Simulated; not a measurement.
## EuS: the spin model worked by hand

Task: from a short table of exchange couplings for EuS, derive the molecular field and what follows from it.

Program: an electronic-structure code. Level of theory: PBEsol with U = 4.8 eV on Eu f; plane-wave spin-polarised DFT, collinear, default PAW files, exchange couplings from one run's states. Results are calculated unless marked as measured.

**Measured values to reproduce.**

For EuS, NaCl-type (B1) (quoted from earlier work), “Crystal-field mediated electronic transitions of EuS up to 35 GPa” (2022, pmc:8786971) quotes earlier work: ordering temperature (Curie temperature) 16.2 K [Literature value quoted in the introduction; the same 16.2 K is also printed for EuSe and …].

The database entry behind the starting cell differs from later determinations by our own check (0.1 to 0.3 % short, probably kX units), so it need not match the best structure at ambient conditions.

In doubt: couplings from runs with rigid moments are approximate, which bears on exchange couplings and what follows from them.

### Step 1. Starting point

It takes space group Fm-3m (No. 225, cubic). The conventional cell has a = 5.957 Å, b = 5.957 Å, c = 5.957 Å, α = 90.00°, β = 90.00°, γ = 90.00°. Nearest to Eu lie 6 S at 2.98 Å. Nearest to S lie 6 Eu at 2.98 Å. Farther neighbours and most contacts between anions are not listed.

Coordinates:

```cif
data_structure
_symmetry_space_group_name_H-M 'Fm-3m'
_symmetry_Int_Tables_number 225
_cell_length_a 5.9570
_cell_length_b 5.9570
_cell_length_c 5.9570
_cell_angle_alpha 90.000
_cell_angle_beta 90.000
_cell_angle_gamma 90.000
_cell_volume 211.39
loop_
_atom_site_label
_atom_site_type_symbol
_atom_site_symmetry_multiplicity
_atom_site_Wyckoff_symbol
_atom_site_fract_x
_atom_site_fract_y
_atom_site_fract_z
_atom_site_occupancy
Eu1 Eu 4 a 0.00000 0.00000 0.00000 1
S1 S 4 b 0.50000 0.00000 0.00000 1
```

### Step 2. Given

input.yaml

```yaml
crystal:
  lattice:
    - [0.0, 2.9785, 2.9785]
    - [2.9785, 0.0, 2.9785]
    - [2.9785, 2.9785, 0.0]
  atoms:
    - { symbol: Eu, position: [0.0, 0.0, 0.0], spin: 6.9 }
    - { symbol: S, position: [0.5, 0.5, 0.5] }
magnetization:
  spin_polarized: true
kpoints:
  mp_grid: { grid: [8, 8, 8] }
  band_path:
    path:
      - [0.0, 0.0, 0.0]
      - [0.5, 0.0, 0.5]
      - [0.625, 0.25, 0.625]
      - [0.375, 0.375, 0.75]
      - [0.0, 0.0, 0.0]
      - [0.5, 0.5, 0.5]
      - [0.5, 0.25, 0.75]
    npoints: 11
hamiltonian:
  xc: pbesol
  hubbard: { sites: [{ species: Eu, l: f, u_eff: 4.8 }] }
scf:
  occupations: { method: fermi_dirac, width: 0.05 }
output:
  write_bands: true
  eigenstates:
    nscf_kmesh: { grid: [9, 9, 9] }
    top_band: c24
    exchange_couplings: { magnetic: [{ species: Eu }] }
checkpoint:
  read: ground.run
```

On the command line:

```bash
$ dft run input.yaml --threads 4 --pin off --max-ram 8192MiB --backend cpu --events-out ev --progress --plain --runs-dir out
```

Numbers of over 12 decimals in the logs are rounded to 6 here.

What it wrote:

```text
[...]
k-point 0 ↑: bands = [... 8 lower, 8.1456, 8.3499, 8.3499, 8.3499, 9.1284, 9.1284, 9.1284, 11.0096, ... 3 higher]
  k-point 1 ↑: bands = [... 8 lower, 8.1555, 8.3239, 8.3239, 8.3507, 8.7927, 8.8872, 8.8872, 11.3536, ... 3 higher]
  k-point 2 ↑: bands = [... 8 lower, 8.1754, 8.2684, 8.2684, 8.3526, 8.4900, 8.5460, 8.5460, 11.6895, ... 3 higher]
  k-point 28 ↓: bands = [... 8 lower, 12.5508, 12.5508, 14.5665, 15.1724, 16.3715, 17.4751, 17.4751, 17.7140, ... 3 higher]
Occupation matrices written to <dir>
[key lines of the parts left out:]
SCF converged after 2 iterations
Magnetization: 7.0000 μB (15.0000 up, 8.0000 down)
Free energy (F): -9553.459047 eV
Fermi energy:    9.275474 eV
```

Elapsed: 46 s, on 4 threads of Arm Neoverse V2, shared host; peak memory 1.9 GiB.

This run about the ferromagnetic state, at constrained moments, gave the couplings below. The convention is E = −Σ J_ij e_i·e_j over ordered pairs of unit vectors, so every pair counts twice and J > 0 favours parallel moments. The Eu atoms that carry the moments see the same couplings, so one of them stands for all; s is +1 for neighbours whose moment is parallel in this state and −1 for opposed ones.

```csv
distance (Å),neighbours z,s,J (meV)
4.21,12,+1,0.6
5.96,6,+1,0.0356
7.30,24,+1,0.00365
8.42,12,+1,0.0111
```

Shells beyond 8.42 Å are left out: from this cut on the running sum stays, over the next shells, within 2.5 % of the sum out to 11.1 Å, so closeness to the program's value is partly built in; the exercise shows the formula.

### Step 3. The molecular field

In mean field each spin sees h = 2 J₀ m along its own direction, with J₀ = Σ z s J (the 2 comes from counting each pair twice). For classical unit spins m = coth x − 1/x with x = h/k_BT, which is x/3 for small x, so order sets in at k_BT = 2 J₀/3.

| distance (Å) | z × s × J | term (meV) | running J₀ (meV) | 2 J₀/3k_B (K) |
| --- | --- | --- | --- | --- |
| 4.21 | 12 × (+1) × (0.6) | 7.20 | 7.20 | 55.7 |
| 5.96 | 6 × (+1) × (0.0356) | 0.214 | 7.41 | 57.4 |
| 7.30 | 24 × (+1) × (0.00365) | 0.0876 | 7.50 | 58.0 |
| 8.42 | 12 × (+1) × (0.0111) | 0.133 | 7.63 | 59.1 |

With k_B = 0.08617 meV/K: T = 2 × 7.634 / (3 × 0.08617) = 59.1 K. The program, summing all shells, gives 59.5 K.

### Step 4. Spin waves

A small precession e_i ∝ exp(iq·R_i) about the ferromagnet obeys ħω(q) = (2g/μ)[J(0) − J(q)], without damping, with g = 2, μ = 6.989 the moment in Bohr magnetons that a rotation carries, and J(q) = Σ J cos(q·R). At the point W, q = (0.500, 0.250, 0.750) in fractions of the reciprocal vectors:

| distance (Å) | z | Σ cos(q·R) | (z − Σ cos) × J (meV) |
| --- | --- | --- | --- |
| 4.21 | 12 | -4.00 | 9.6 |
| 5.96 | 6 | 2.00 | 0.142 |
| 7.30 | 24 | 8.00 | 0.0584 |
| 8.42 | 12 | -4.00 | 0.178 |

The sum is 9.98 meV, so ħω = 4 × 9.978 / 6.989 = 5.71 meV. The program's branch has 5.78 meV there.

### Step 5. Spin-wave stiffness

For small q, 1 − cos(q·R) ≈ (q·R)²/2, and the mean over directions gives q²R²/6. So ħω = D q² with D = (4/μ) Σ z J R²/6 = 14.3 meV Å² from the listed shells; the program's fit gives 14.4 meV Å². The two agree.

### Step 6. Energies of other orders

The energy of a collinear order is −Σ z s J a spin, with the signs s of that order. Summed by program over every pair out to 11.1 Å, against the free energies of self-consistent runs at a smearing of 0.05 eV (meV a magnetic atom, above «ferro +»; q in fractions of the reciprocal vectors of the smallest cell):

| typed order | from the couplings | self-consistent | largest moment (μB) |
| --- | --- | --- | --- |
| antiferro q=(0,0,1/2) +− | 7.81 | 7.02 | 6.85 |
| antiferro q=(0,1/2,1/2) +− | 9.84 | 9.86 | 6.84 |

### Step 7. Summary of results

```json
{"J₀ from the table": "7.63 meV", "mean-field temperature by hand": "59.1 K", "mean-field temperature of the program": "59.5 K", "magnon at W, by hand and by the program": "5.71 and 5.78 meV", "spin-wave stiffness, by hand and by the program": "14.3 and 14.4 meV Å²"}
```

**Reading.** The table gives J₀ = 7.63 meV and a mean-field temperature of 59.1 K, 0.80 % from the program's value. Summed by distance, the neighbours at 4.21 Å support the order most, with 7.20 meV. The couplings miss the energies of the other orders by up to 11 %; leaving out the last 1 Å of pairs moves the sums by under 0.01 meV. Fluctuations lower the estimate: 45.8 K by Tyablikov, against 59.5 K in mean field. Possible causes of the miss against experiment: the U used is a customary value; the sums over empty bands are not converged.

**Limits.** The temperatures are classical; the common factor (S+1)/S = 1.3 would raise each of them and widen every miss. Couplings at another state differ pair by pair by 18 % of their summed size (both at rigid moments); this tests the other formula, not the couplings tabled. In sibling runs with other settings (the kind of rotation and strain; 7 of 7 at rigid moments) the mean-field temperature, where this order stays the lowest by its couplings, runs from 22.5 to 107 K. This exercise is set only for crystals whose listed pairs give the program's mean-field value within 4 %, so that agreement is no test of the method. Temperatures are for classical spins of fixed length. Couplings of f moments are uncertain: rigid ones can be several times the constrained ones, and both can miss. Leaving out the upper third of the empty bands moves the rigid couplings of this run by 25 % of the largest, so the sums are far from converged. The cell is a database entry; whether it is the phase that this substance takes at low temperature was not checked, so the results belong to this structure alone. Left out of this account: 4 Monte Carlo runs that failed a check (kept pairs that miss the full mean field or do not join the spins in all directions, a cold end out of equilibrium, or a doubtful anisotropy). The 4f shell is half filled, so it carries no orbital moment to first order.

Computed beside measured:

| quantity | measured | mean field, by hand | Tyablikov |
| --- | --- | --- | --- |
| ordering temperature (K) | 16.2 | 59.1 (+264.6 %) | 45.8 (+182.7 %) |

Measured values from pmc:8786971 (2022).

**Verdict.** For the ordering temperature, of the levels listed nearest comes Tyablikov (+182.7 %) and farthest mean field, by hand (+264.6 %). No cell relaxation is part of this session. Limits of convergence are named above.

[Logs and program files are shortened in this print: banners, set-up blocks, solver, clock and traceback lines can be left out without a mark of their own.]

[Logs are printed without paths, hosts, clocks, repeated set-up lines and the standing remarks that a program may print on its own settings, such as how far it seeks lower states.]

[Hosts, paths, dates, database ids (printed as entryN), source tags and the programs' standing remarks are cut or masked in the printed files.]

[Where a cell is said to come from a database of computed structures, the database is the Materials Project.]
